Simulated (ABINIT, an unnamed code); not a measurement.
Computed results, one entry a study.

```
! title: Mg3Sb2 (P-3m1): zone-centre phonons
! method: DFT LDA, scalar-relativistic, plane waves, HGH norm-conserving pseudopotentials
! program: ABINIT 10.8.3
! settings of one run: cutoff 30 Ha, 10×10×4 k-mesh, nonlocal form spherical harmonics, Gaussian occupations, smearing width 0.001 Ha, q point (0, 0, 0), tolvrs 1.00e-10
! notes: The database entry behind the starting cell differs from later determinations by our own check (about 0.5 % long). The program’s warnings: Pseudopotential file pspxc: 1, not equal TO input ixc: 7 
. These are harmonic frequencies at zero temperature: anharmonic shifts and linewidths and thermal expansion are left out. Spin-orbit coupling is left out, which can matter for the heavy elements here. The HGH files keep few electrons and have no core correction, which is cheap but rough for Mg and Sb.
! space group after relaxation: P-3m1
! volume per atom: 24.8 Å³
! gap on the k-mesh: 0.262 eV
! highest optical zone-centre mode (no LO-TO term): 249.8 cm⁻¹
! lowest optical zone-centre mode: 76.7 cm⁻¹
! imaginary optical modes at the zone centre (no q mesh in this session): none
CELL_PARAMETERS angstrom
4.48909 0.00000 0.00000
-2.24455 3.88767 0.00000
0.00000 0.00000 7.10315
ATOMIC_POSITIONS crystal
Mg 0.33333 0.66667 0.63245
Mg 0.66667 0.33333 0.36755
Mg 0.00000 0.00000 0.00000
Sb 0.33333 0.66667 0.22603
Sb 0.66667 0.33333 0.77397
```

Measured cost of this study's runs, whether or not they are used above (LDA, Mg3Sb2, 5 atoms), on shared hosts:

| program | run | k-mesh | cutoff | hardware | runs | wall time |
| --- | --- | --- | --- | --- | --- | --- |
| unnamed code | SCF | 6×6×4 | 1142.9 eV | 4 threads of Arm Neoverse V1 | 1 | 4.9 s |
| unnamed code | cell relaxation | 6×6×4 | 1142.9 eV | 4 threads of Arm Neoverse V1 | 1 | 30 s |

Each time is that of one step. Some steps read the files of earlier runs, which need not all be listed here.

[Host names and launcher messages were left out of these logs when they were recorded.]

[Logs are printed without paths, hosts, clocks, repeated set-up lines and the standing remarks that a program may print on its own settings, such as how far it seeks lower states.]

[Hosts, paths, dates, database ids (printed as entryN), source tags and the programs' standing remarks are cut or masked in the printed files.]
